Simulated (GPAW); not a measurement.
# O K-edge XANES of VInO4 (Cmcm), part 2 of 3

How does the O K edge of VInO4 (Cmcm) move when the bonds are compressed or stretched?

GPAW 26.7.0; X-ray absorption from dipole matrix elements to empty bands, plane-wave PAW LDA+U.

So far. Step 2 (The field without a hole): The mesh shows a gap of 3.25 eV, so the hole is first treated in a charged cell, without the excited electron.

### 4. Spectrum with FCH, O atom 5

The holes are 5.2 Å apart. In GPAW the data set carries the hole's charge, so charge=0 means a charged cell and charge=-1 a neutral one. The excited electron is left out and a uniform background balances the charge. After the field has converged, empty bands are computed with the density fixed and the dipole matrix elements are summed.

The absorber has 1 V at 1.79 Å and 2 In at 2.16 Å (distorted trigonal planar, site symmetry m).

xas.py reads:

```python
import numpy as np
from ase import Atoms
from ase.parallel import parprint, paropen
from gpaw import GPAW, PW, FermiDirac, Mixer, MixerDif, setup_paths
from gpaw.test import gen
setup_paths.insert(0, '.')
gen('O', name='fch1s', xcname='LDA', corehole=(1, 0, 1), write_xml=True)
from gpaw.mpi import world
world.barrier()

atoms = Atoms('In2V2O8',
    cell=[[2.8825, -4.271, 0],
     [2.8825, 4.271, 0],
     [0, 0, 6.592]],
    scaled_positions=[[0, 0, 0.5],
     [0, 0, 0],
     [0.36258, 0.63742, 0.75],
     [0.63742, 0.36258, 0.25],
     [0.262, 0.2194, 0.25],
     [0.738, 0.7806, 0.75],
     [0.2194, 0.262, 0.75],
     [0.7806, 0.738, 0.25],
     [0.7497, 0.2503, 0.4566],
     [0.2503, 0.7497, 0.9566],
     [0.2503, 0.7497, 0.5434],
     [0.7497, 0.2503, 0.0434]],
    magmoms=[0.0, 0.0, 2.0, -2.0, 0.0, 0.0, 0.0, 0.0, 0.0, 0.0, 0.0, 0.0],
    pbc=True)
atoms.calc = calc = GPAW(legacy_gpaw=True, mode=PW(500, force_complex_dtype=True), xc='LDA', setups={'V': ':d,4', 4: 'fch1s'},
    kpts={'size': (3, 3, 3), 'gamma': True}, occupations=FermiDirac(0.02),
    charge=0, mixer=MixerDif(0.05, 8, 50), maxiter=150,
    convergence={'density': 0.0001, 'eigenstates': 1e-6}, txt='scf.txt')
energy = atoms.get_potential_energy() + calc.get_reference_energy()
ef = calc.get_fermi_level()
out = dict(energy=energy, fermi=ef, forces=atoms.get_forces().tolist(), magmoms=atoms.get_magnetic_moments().tolist())
parprint(f'all-electron energy {energy:.4f} eV, Fermi level {ef:.4f} eV')
ev = np.array([[calc.get_eigenvalues(k, s) for k in range(len(calc.get_ibz_k_points()))] for s in range(calc.get_number_of_spins())])
out['homo'], out['lumo'], out['counts'] = ev[ev < ef].max(), ev[ev > ef].min(), sorted(set((ev < ef).sum((0, 2)).tolist()))
out['filled'] = (ev[:, 0] < ef).sum(1).tolist()

from ase.units import Ha
from gpaw.xas import dipole_matrix_elements
nb = int(calc.get_number_of_electrons() / 2) + 109
top, nb = nb, nb + 8 + nb // 12
nscf = calc.fixed_density(kpts={'size': (4, 4, 3), 'gamma': True}, nbands=nb,
    convergence={'bands': top, 'eigenstates': 5e-3}, maxiter=60, txt='nscf.txt')
cell = atoms.cell.array
ops = [cell.T @ U.T @ np.linalg.inv(cell.T) for U in nscf.wfs.kd.symmetry.op_scc]
filled = [50, 50]  # bands filled in the ground state, by spin
E = np.arange(-6, 34, 0.1)
fwhm = np.interp(E, [4, 25], [0.9, 3.5])
Y, X, zero, highest = 0, 0, 1e9, 1e9
for spin in range(nscf.get_number_of_spins()):
    wfs = nscf.wfs
    mine = wfs.bd.get_slice()  # this rank's bands
    A = dipole_matrix_elements(wfs.setups[4])
    eps = np.zeros((wfs.kd.nibzkpts, nb))
    d = np.zeros((3, A.shape[1], wfs.kd.nibzkpts, nb), complex)
    for kpt in wfs.kpt_u:
        if kpt.s == spin and 4 in kpt.P_ani:
            eps[kpt.k, mine] = kpt.eps_n * Ha
            d[:, :, kpt.k, mine] = (kpt.weight * wfs.nspins / 2) ** 0.5 * np.inner(A, kpt.P_ani[4])
    world.sum(eps)
    world.sum(d)
    T = np.einsum('amkn,bmkn->abkn', d, d.conj()).real
    T = sum(np.einsum('ai,ijkn,bj->abkn', R, T, R) for R in ops) / len(ops)
    empty = np.ones_like(eps, bool) & (np.arange(nb) >= filled[spin])
    zero, highest = min(zero, eps[empty].min()), min(highest, eps[:, top - 1].min())
    lines = [(eps, T, empty)] if spin == 0 else lines + [(eps, T, empty)]
for eps, T, empty in lines:
    f = np.einsum('aakn->akn', T).reshape(3, -1)
    x = eps.ravel() - zero
    w = np.interp(x, E, fwhm) / 2.35482
    g = np.exp(-0.5 * ((E[:, None] - x) / w) ** 2) / (w * (2 * np.pi) ** 0.5)
    Y = Y + (f * empty.ravel()) @ g.T
    X = X + (f * ~empty.ravel()) @ g.T
out.update(E=E.round(2).tolist(), xas=Y.tolist(), xes=X.tolist(), zero=zero, valid=highest - zero, nk=len(eps), nb=nb)
for i in range(0, len(E), 10):
    parprint(f'{E[i]:7.2f}', *(f'{v:10.3e}' for v in Y[:, i]))
import json
with paropen('out.json', 'w') as f:
    json.dump(out, f)
```

Run with:

```bash
$ OMP_NUM_THREADS=1 mpirun -n 4 gpaw python xas.py
```

Numbers of over 12 decimals in the logs are rounded to 6 here.

Output:

```text
Input parameters:
  convergence: {density: 0.0001,
                eigenstates: 1e-06}
  kpts: {gamma: True,
         size: (3, 3, 3)}
  maxiter: 150
  mixer: {backend: pulay,
          beta: 0.05,
          method: difference,
          nmaxold: 8,
          weight: 50}
  mode: {ecut: 500.0,
         force_complex_dtype: True,
         name: pw}
  occupations: {fixmagmom: False,
                name: fermi-dirac,
                width: 0.02}
  setups: {4: fch1s,
           V: :d,4}

Initialize ...

[... PAW data sets ...]

Reference energy: -386876.382334  # eV

Spin-polarized calculation.
Initial magnetic moment: 0.000000

[... convergence settings ...]
Symmetries present (total): 1
  [... symmetry matrices ...]

27 k-points: 3 x 3 x 3 Monkhorst-Pack grid
14 k-points in the irreducible part of the Brillouin zone
       k-points in crystal coordinates                weights
   0:     0.00000000    0.00000000    0.00000000          1/27
   1:     0.00000000    0.00000000    0.33333333          2/27
   2:     0.00000000    0.33333333   -0.33333333          2/27
   3:     0.00000000    0.33333333    0.00000000          2/27
   4:     0.00000000    0.33333333    0.33333333          2/27
   5:     0.33333333   -0.33333333   -0.33333333          2/27
   6:     0.33333333   -0.33333333    0.00000000          2/27
   7:     0.33333333   -0.33333333    0.33333333          2/27
   8:     0.33333333    0.00000000   -0.33333333          2/27
   9:     0.33333333    0.00000000    0.00000000          2/27
          ...
  13:     0.33333333    0.33333333    0.33333333          2/27

Wave functions: Plane wave expansion
  Cutoff energy: 500.000 eV
  Number of coefficients (min, max): 4094, 4145
  Pulay-stress correction: 0.000000 eV/Ang^3 (de/decut=0.000000)
  Using FFTW library
  Wavefunction extrapolation:
    Improved wavefunction reuse through dual PAW basis

Occupation numbers: Fermi-Dirac:
  width: 0.0200  # eV

Eigensolver
   Davidson(niter=2)

Densities:
  Coarse grid: 27*27*35 grid
  Fine grid: 54*54*70 grid
  Total Charge: 1.000000

Density mixing:
  Method: difference
  Backend: pulay
  Linear mixing parameter: 0.05
  old densities: 8
  Width of damping distribution: 1.1
  Damping of long wavelength oscillations: 50

[... Hamiltonian set-up ...]
Number of atoms: 12
Number of atomic orbitals: 76
Number of bands in calculation: 64
Number of valence electrons: 100
Bands to converge: occupied

... initialized

Initializing position-dependent things.

Density initialized from atomic densities
Creating initial wave functions:
  64 bands from LCAO basis set

                 O

                V
            O    O  O

         In
              O
            O      O
               V
         In
              O

Atomic positions and initial magnetic moments

Positions:
   0 In     0.000000    0.000000    3.296000    ( 0.0000,  0.0000,  0.0000)
   1 In     0.000000    0.000000    0.000000    ( 0.0000,  0.0000,  0.0000)
   2 V      2.882500    1.173842    4.944000    ( 0.0000,  0.0000,  2.0000)
   3 V      2.882500   -1.173842    1.648000    ( 0.0000,  0.0000, -2.0000)
   4 O      1.387636   -0.181945    1.648000    ( 0.0000,  0.0000,  0.0000)
   5 O      4.377364    0.181945    4.944000    ( 0.0000,  0.0000,  0.0000)
   6 O      1.387636    0.181945    4.944000    ( 0.0000,  0.0000,  0.0000)
   7 O      4.377364   -0.181945    1.648000    ( 0.0000,  0.0000,  0.0000)
   8 O      2.882500   -2.132937    3.009907    ( 0.0000,  0.0000,  0.0000)
   9 O      2.882500    2.132937    6.305907    ( 0.0000,  0.0000,  0.0000)
  10 O      2.882500    2.132937    3.582093    ( 0.0000,  0.0000,  0.0000)
  11 O      2.882500   -2.132937    0.286093    ( 0.0000,  0.0000,  0.0000)

Unit cell:
           periodic     x           y           z      points  spacing
  1. axis:    yes    2.882500   -4.271000    0.000000    27     0.1770
[...]
iter:  20  -116.300538c  -6.31c -3.75    -0.0000
iter:  21  -116.300550c  -6.90c -3.85    -0.0000
iter:  22  -116.300557c  -6.02c -3.91    -0.0000
iter:  23  -116.300562c  -6.36c -4.32c   -0.0000

Converged after 23 iterations.

Dipole moment: (-0.358366, -0.249181, -0.522953) |e|*Ang

Total magnetic moment: (0.000000, 0.000000, -0.000000)
Local magnetic moments:
   0 In ( 0.000000,  0.000000,  0.004776)
   1 In ( 0.000000,  0.000000,  0.004776)
   2 V  ( 0.000000,  0.000000,  0.001407)
   3 V  ( 0.000000,  0.000000,  0.039677)
   4 O  ( 0.000000,  0.000000, -0.162796)
   5 O  ( 0.000000,  0.000000, -0.000616)
   6 O  ( 0.000000,  0.000000,  0.002448)
   7 O  ( 0.000000,  0.000000,  0.003958)
   8 O  ( 0.000000,  0.000000,  0.001459)
   9 O  ( 0.000000,  0.000000,  0.001471)
  10 O  ( 0.000000,  0.000000,  0.001472)
  11 O  ( 0.000000,  0.000000,  0.001460)

Energy contributions relative to reference atoms: (reference = -386876.382334)

Kinetic:        +59.731345
Potential:      -88.951294
External:        +0.000000
XC:             -86.860268
Entropy (-ST):   -0.000000
Local:           -0.220345
SIC:             +0.000000
--------------------------
Free energy:   -116.300562
Extrapolated:  -116.300562

Spin contamination: 0.450227 electrons
Showing only first 2 kpts
                      Up                     Down
 Kpt  Band  Eigenvalues  Occupancy  Eigenvalues  Occupancy
  0    48      1.77838    1.00000      1.76729    1.00000
  0    49      2.52206    1.00000      2.52130    1.00000
  0    50      5.22823    0.00000      5.22309    0.00000
  0    51      5.56466    0.00000      5.48300    0.00000

  1    48      1.70497    1.00000      1.70487    1.00000
  1    49      2.51221    1.00000      2.51324    1.00000
  1    50      5.25393    0.00000      5.25513    0.00000
  1    51      5.61441    0.00000      5.57637    0.00000

Fermi level: 3.98115

Gap: 2.545 eV
Transition (v -> c):
  (s=0, k=0, n=49, [0.00, 0.00, 0.00]) -> (s=1, k=12, n=50, [0.33, 0.33, 0.00])
Direct/indirect transitions are different
Direct gap: 2.701 eV
Transition at: (s=0->1, k=0, n=49, [0.00, 0.00, 0.00])

Forces in eV/Ang:
  0 In   -1.27674   -0.21936    2.06802
  1 In   -1.27653   -0.21939   -2.06804
  2 V     0.33374    0.35327   -0.00013
  3 V     3.32560   -2.47695    0.00016
  4 O    -0.79073    0.91523    0.01883
  5 O    -0.26960    0.40513   -0.00743
  6 O    -0.00489    0.18438   -0.00727
  7 O    -0.29080   -0.61933    0.00779
  8 O     0.04975    0.62835   -1.48097
  9 O     0.08514    0.20354   -0.06545
 10 O     0.08521    0.20337    0.05788
 11 O     0.04975    0.62814    1.48908
Scalar-relativistic atomic LDA calculation for O (Oxygen, Z=8)
Core hole in 1s state (1s occupation: 1.0)
300 radial gridpoints.
|------------------------------------------------|
|------------------------------------------------|
[... the atom generator's iteration count ...]

Energy contributions:
-------------------------
Kinetic:      +54.046737
XC:            -5.876031
Potential:   -102.458324
-------------------------
Total:        -54.287618

state      eigenvalue         ekin         rmax
-----------------------------------------------
1s^1.0 :   -21.731873    30.611423        0.127
2s^2.0 :    -1.594915     4.066245        0.801
2p^4.0 :    -1.067100     3.825706        0.682
-----------------------------------------------
(units: Bohr and Hartree)

Generating PAW setup
Kinetic energy of the core from tauc = 30.636371
Cutoffs:
rc(s)=1.300
rc(p)=1.130
rc(d)=1.170
rc(vbar)=1.300
rc(comp)=1.260
rc(nct)=1.300

Kinetic energy of the core states: 30.611423
Charge: 1.0
Core electrons: 1.0
Valence electrons: 6.0
Pseudo-core charge: 0.000198
Shape function alpha=6.299
Pseudo-electron charge 5.280306
state    eigenvalue         norm
--------------------------------
2s(2) :    -1.594915     1.065643
*s    :    -0.594915
2p(4) :    -1.067100     0.787205
*p    :    -0.067100
*d    :     0.000000
--------------------------------

Diagonalizing with gridspacing h=0.050

state   all-electron     PAW
-------------------------------
2s:      -1.594915    -1.596334
2p:      -1.067100    -1.073375
*d:                   -0.060686
*f:                   -0.013559
-------------------------------
all-electron energy -386992.6829 eV, Fermi level 3.9812 eV
  -6.00  1.270e-59  1.226e-59  4.974e-63
  -5.00  3.387e-43  3.307e-43  4.570e-46
  -4.00  1.011e-29  1.002e-29  4.924e-32
  -3.00  3.502e-19  3.589e-19  6.526e-21
  -2.00  1.502e-11  1.674e-11  1.125e-12
  -1.00  8.778e-07  1.155e-06  2.665e-07
  -0.00  8.791e-05  1.561e-04  9.300e-05
[...]
31.00  1.413e-04  9.701e-05  8.871e-05
  32.00  1.258e-04  8.939e-05  8.464e-05
  33.00  1.199e-04  9.033e-05  7.989e-05
```

The job ended after 3.7 min (4 MPI ranks of Arm Neoverse V2, shared host; peak memory 0.64 GiB; 15 min of CPU time).

The O K spectrum, O atom 5, full core hole (charged cell) (energy from the lowest empty level; intensity scaled to a mean of 1 over the first 20 eV; polarised curves are means over the symmetry-equivalent atoms):

```tsv
E (eV)	isotropic	ε ∥ x	ε ∥ y	ε ∥ z
-2.00	0.00	0.00	0.00	0.00
-1.25	0.00	0.00	0.00	0.00
-0.50	0.16	0.16	0.23	0.09
0.25	1.40	1.05	1.91	1.25
1.00	2.27	3.23	1.85	1.73
1.75	1.63	2.09	1.05	1.76
2.50	0.70	0.68	0.26	1.14
3.25	1.22	1.15	0.24	2.27
4.00	1.45	0.73	0.11	3.51
4.75	0.37	0.48	0.19	0.46
5.50	0.66	0.52	0.84	0.62
6.25	1.27	1.06	1.65	1.12
7.00	1.59	1.52	1.67	1.58
7.75	1.63	1.88	1.26	1.74
8.50	1.54	2.37	1.10	1.15
9.25	1.53	2.22	1.43	0.95
10.00	1.20	1.34	1.39	0.87
10.75	0.81	0.82	0.95	0.65
11.50	0.73	0.96	0.80	0.44
12.25	0.72	1.07	0.78	0.31
13.00	0.60	0.83	0.72	0.25
13.75	0.51	0.53	0.74	0.26
14.50	0.56	0.45	0.86	0.37
15.25	0.67	0.53	0.94	0.53
16.00	0.72	0.62	0.89	0.65
16.75	0.69	0.65	0.77	0.65
17.50	0.64	0.63	0.70	0.58
18.25	0.62	0.60	0.69	0.57
19.00	0.61	0.55	0.67	0.61
19.75	0.60	0.51	0.60	0.69
20.50	0.61	0.50	0.54	0.78
21.25	0.65	0.53	0.54	0.88
22.00	0.72	0.57	0.58	1.00
22.75	0.81	0.62	0.67	1.14
23.50	0.91	0.67	0.78	1.27
24.25	1.00	0.72	0.90	1.39
25.00	1.09	0.78	1.03	1.47
25.75	1.17	0.86	1.16	1.51
26.50	1.24	0.96	1.27	1.49
27.25	1.28	1.09	1.35	1.40
28.00	1.28	1.22	1.36	1.25
28.75	1.22	1.32	1.27	1.07
29.50	1.12	1.34	1.12	0.91
30.25	1.01	1.29	0.94	0.80
31.00	0.91	1.18	0.81	0.74
31.75	0.85	1.07	0.75	0.71
```

Main maxima below 24 eV (height): 1.2 eV (2.46), 3.7 eV (1.83), 7.4 eV (1.65) and 16.0 eV (0.72). A K edge sees empty p states; the first features are O p mixed into the empty d states of the V neighbours, and the broad ones above probably into the cations' higher empty bands.

The hole costs E(hole) − E(ground) = 520.61 eV, and the lowest empty level of the hole cell on the spectrum's mesh lies at 5.08 eV, which puts the zero at 525.68 eV. The functional and the charged cell's background leave an error in such absolute values: in the free atom LDA prices this hole 4.1 eV below PBE (computed apart), and PBE is itself good to a few eV.

### 5. Reference energy of the cell

The cell changes for the next run, so it gets a reference energy of its own.

The cell differs from the one that the last finished run ended in (a 5.153 → 5.101 Å, b 5.153 → 5.101 Å, c 6.592 → 6.525 Å).

scf.py reads:

```python
import numpy as np
from ase import Atoms
from ase.parallel import parprint, paropen
from gpaw import GPAW, PW, FermiDirac, Mixer, MixerDif, setup_paths
from gpaw.test import gen
setup_paths.insert(0, '.')
gen('O', name='nch1s', xcname='LDA', corehole=(1, 0, 0), write_xml=True)
from gpaw.mpi import world
world.barrier()

atoms = Atoms('In2V2O8',
    cell=[[2.85338185, -4.22785564, 0],
     [2.85338185, 4.22785564, 0],
     [0, 0, 6.52540959]],
    scaled_positions=[[0, 0, 0.5],
     [0, 0, 0],
     [0.36258, 0.63742, 0.75],
     [0.63742, 0.36258, 0.25],
     [0.262, 0.2194, 0.25],
     [0.738, 0.7806, 0.75],
     [0.2194, 0.262, 0.75],
     [0.7806, 0.738, 0.25],
     [0.7497, 0.2503, 0.4566],
     [0.2503, 0.7497, 0.9566],
     [0.2503, 0.7497, 0.5434],
     [0.7497, 0.2503, 0.0434]],
    magmoms=[0.0, 0.0, 2.0, -2.0, 0.0, 0.0, 0.0, 0.0, 0.0, 0.0, 0.0, 0.0],
    pbc=True)
atoms.calc = calc = GPAW(legacy_gpaw=True, mode=PW(500, force_complex_dtype=True), xc='LDA', setups={'V': ':d,4', 4: 'nch1s'},
    kpts={'size': (3, 3, 3), 'gamma': True}, occupations=FermiDirac(0.02),
    charge=0, mixer=MixerDif(0.05, 8, 50), maxiter=150,
    convergence={'density': 0.0001, 'eigenstates': 1e-6}, txt='scf.txt')
energy = atoms.get_potential_energy() + calc.get_reference_energy()
ef = calc.get_fermi_level()
out = dict(energy=energy, fermi=ef, forces=atoms.get_forces().tolist(), magmoms=atoms.get_magnetic_moments().tolist())
parprint(f'all-electron energy {energy:.4f} eV, Fermi level {ef:.4f} eV')
ev = np.array([[calc.get_eigenvalues(k, s) for k in range(len(calc.get_ibz_k_points()))] for s in range(calc.get_number_of_spins())])
out['homo'], out['lumo'], out['counts'] = ev[ev < ef].max(), ev[ev > ef].min(), sorted(set((ev < ef).sum((0, 2)).tolist()))
out['filled'] = (ev[:, 0] < ef).sum(1).tolist()
import json
with paropen('out.json', 'w') as f:
    json.dump(out, f)
```

Run with:

```bash
$ OMP_NUM_THREADS=1 mpirun -n 4 gpaw python scf.py
```

Output:

```text
Input parameters:
  convergence: {density: 0.0001,
                eigenstates: 1e-06}
  kpts: {gamma: True,
         size: (3, 3, 3)}
  maxiter: 150
  mixer: {backend: pulay,
          beta: 0.05,
          method: difference,
          nmaxold: 8,
          weight: 50}
  mode: {ecut: 500.0,
         force_complex_dtype: True,
         name: pw}
  occupations: {fixmagmom: False,
                name: fermi-dirac,
[...]
2s(2) :    -0.872866     1.079797
*s    :     0.127134
2p(4) :    -0.337925     0.876472
*p    :     0.662075
*d    :     0.000000
--------------------------------

Diagonalizing with gridspacing h=0.050

state   all-electron     PAW
-------------------------------
2s:      -0.872866    -0.873954
2p:      -0.337925    -0.341740
*d:                    0.050276
*f:                    0.077289
-------------------------------
all-electron energy -387513.4065 eV, Fermi level 3.0324 eV
[key lines of the parts left out:]
Converged after 19 iterations.
Dipole moment: (-0.000000, 0.000000, -0.000000) |e|*Ang
Free energy:    -86.357414
Fermi level: 3.03242
```

The job ended after 62 s (4 MPI ranks; peak memory 0.36 GiB; 4.1 min of CPU time).

Reference energy: -387513.406 eV with the cores included.

### 6. Spectrum with FCH, O atom 5

Shorter bonds are expected to push antibonding states and scattering resonances up, and longer ones down; the cell is scaled to test that.

Changed against the first core-hole run: volume scale from 1 to 0.97.

Edit xas.py of step 4 so:

```diff
@@ -11,5 +11,5 @@
 atoms = Atoms('In2V2O8',
-    cell=[[2.8825, -4.271, 0],
-     [2.8825, 4.271, 0],
-     [0, 0, 6.592]],
+    cell=[[2.85338185, -4.22785564, 0],
+     [2.85338185, 4.22785564, 0],
+     [0, 0, 6.52540959]],
     scaled_positions=[[0, 0, 0.5],
@@ -42,3 +42,3 @@
 from gpaw.xas import dipole_matrix_elements
-nb = int(calc.get_number_of_electrons() / 2) + 109
+nb = int(calc.get_number_of_electrons() / 2) + 107
 top, nb = nb, nb + 8 + nb // 12
```

Run with:

```bash
$ OMP_NUM_THREADS=1 mpirun -n 4 gpaw python xas.py
```

Output:

```text
Input parameters:
  convergence: {density: 0.0001,
                eigenstates: 1e-06}
  kpts: {gamma: True,
         size: (3, 3, 3)}
  maxiter: 150
  mixer: {backend: pulay,
          beta: 0.05,
          method: difference,
          nmaxold: 8,
          weight: 50}
  mode: {ecut: 500.0,
         force_complex_dtype: True,
         name: pw}
  occupations: {fixmagmom: False,
                name: fermi-dirac,
[...]
2s:      -1.594915    -1.596334
2p:      -1.067100    -1.073375
*d:                   -0.060686
*f:                   -0.013559
-------------------------------
all-electron energy -386993.0675 eV, Fermi level 4.2573 eV
  -6.00  1.003e-59  1.481e-59  1.007e-62
  -5.00  2.838e-43  4.119e-43  8.587e-46
  -4.00  9.048e-30  1.294e-29  8.533e-32
  -3.00  3.361e-19  4.806e-19  1.030e-20
[...]
32.00  1.316e-04  9.022e-05  8.578e-05
  33.00  1.207e-04  8.921e-05  8.186e-05
[key lines of the parts left out:]
Converged after 22 iterations.
Dipole moment: (-0.356708, -0.246066, -0.519527) |e|*Ang
Free energy:   -116.685174
Fermi level: 4.25729
```

The job ended after 3.7 min (4 MPI ranks; peak memory 0.63 GiB; 15 min of CPU time).

```tsv
E (eV)	first run	this run
-2.0	0.00	0.00
-1.0	0.01	0.01
0.0	0.94	0.98
1.0	2.27	2.21
2.0	1.11	1.13
3.0	0.79	0.66
4.0	1.45	1.73
5.0	0.39	0.41
6.0	1.10	1.07
7.0	1.59	1.55
8.0	1.58	1.59
9.0	1.55	1.54
10.0	1.20	1.22
11.0	0.75	0.76
12.0	0.74	0.73
13.0	0.60	0.61
14.0	0.51	0.50
15.0	0.63	0.61
16.0	0.72	0.72
17.0	0.67	0.68
18.0	0.62	0.62
19.0	0.61	0.61
20.0	0.60	0.59
21.0	0.63	0.60
22.0	0.72	0.67
23.0	0.84	0.79
24.0	0.97	0.91
25.0	1.09	1.04
26.0	1.20	1.15
27.0	1.27	1.25
28.0	1.28	1.28
29.0	1.19	1.23
30.0	1.05	1.11
31.0	0.91	0.95
32.0	0.83	0.85
```

The scaled spectrum changes by 6 % r.m.s. The highest intensity below 16 eV goes from 1.2 eV (2.46) to 1.3 eV (2.45).

The photon energy of the zero moves by +0.18 eV.

[end of part 2 of 3]

[Banner, clock and machine lines of the logs are left out without a mark of their own.]

[Logs are printed without paths, hosts, clocks, repeated set-up lines and the standing remarks that a program may print on its own settings, such as how far it seeks lower states.]

[Hosts, paths, dates, database ids (printed as entryN), source tags and the programs' standing remarks are cut or masked in the printed files.]

[Lists of maxima count a maximum above −3 eV only where it reaches 4 % of the highest in the window and stands out from its surroundings by 2 % of it (1.5 % where it reaches 55 %); shoulders and weaker maxima are passed over, and of the rest the first, up to two pre-edge ones and the few strongest are named.]
